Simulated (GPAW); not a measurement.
```
! title: Near-edge structure at the N K edge of N on a P site in P
! method: X-ray absorption from dipole matrix elements to empty bands, plane-wave PAW PBE (and 2 further levels or steps)
! program: GPAW 26.7.0
! settings of one run: absorber element N, edge K, core hole XCH, cutoff 450 eV, 3×3×3 k-mesh, smearing width 0.04 eV, charge keyword -1 e, hole distance 7.029 Å, k mesh spectrum 3×3×3, empty bands 143, core width tabulated 0.1163 eV
! cost: 7 runs, 17 min in all on 4 MPI ranks of Arm Neoverse V2, shared host (the runs of this entry)
! notes: The mesh is coarse (0.33 Å⁻¹ between points), so small maxima may be mesh ripples.
! absorber and edge: N K, atom 1 of the ground-state input (counted from 1)
! surroundings: 2 P at 1.80 Å and 1 P at 1.82 Å (distorted pyramidal; the defect atom itself)
! highest intensity below 16 eV: 1.8 eV above the zero, height 2.49
! photon energy of the zero, with the added terms: 399.5 eV (raw 407.3 eV; uncertain by a few eV)
CELL_PARAMETERS angstrom
-1.65820 5.24200 -4.37930
1.65820 -5.24200 -4.37930
-4.97460 -5.24200 0.00000
ATOMIC_POSITIONS crystal
N 0.74306 0.89973 0.71951
P 0.24188 0.33489 0.69832
P 0.98167 0.58447 0.19100
P 0.49163 0.07654 0.20280
P 0.71084 0.36177 0.55135
P 0.22973 0.86217 0.55248
P 0.96031 0.11577 0.05165
P 0.47171 0.62097 0.03973
P 0.52880 0.91564 0.79432
P 0.00647 0.41073 0.79967
P 0.75925 0.65620 0.30399
P 0.25949 0.15803 0.29620
P 0.54404 0.37770 0.94986
P 0.99613 0.88610 0.91659
P 0.78312 0.09811 0.48608
P 0.28905 0.62958 0.43980
```

[Logs are printed without paths, hosts, clocks, repeated set-up lines and the standing remarks that a program may print on its own settings, such as how far it seeks lower states.]

[Hosts, paths, dates, database ids (printed as entryN), source tags and the programs' standing remarks are cut or masked in the printed files.]

[Lists of maxima count a maximum above −3 eV only where it reaches 4 % of the highest in the window and stands out from its surroundings by 2 % of it (1.5 % where it reaches 55 %); shoulders and weaker maxima are passed over, and of the rest the first, up to two pre-edge ones and the few strongest are named.]
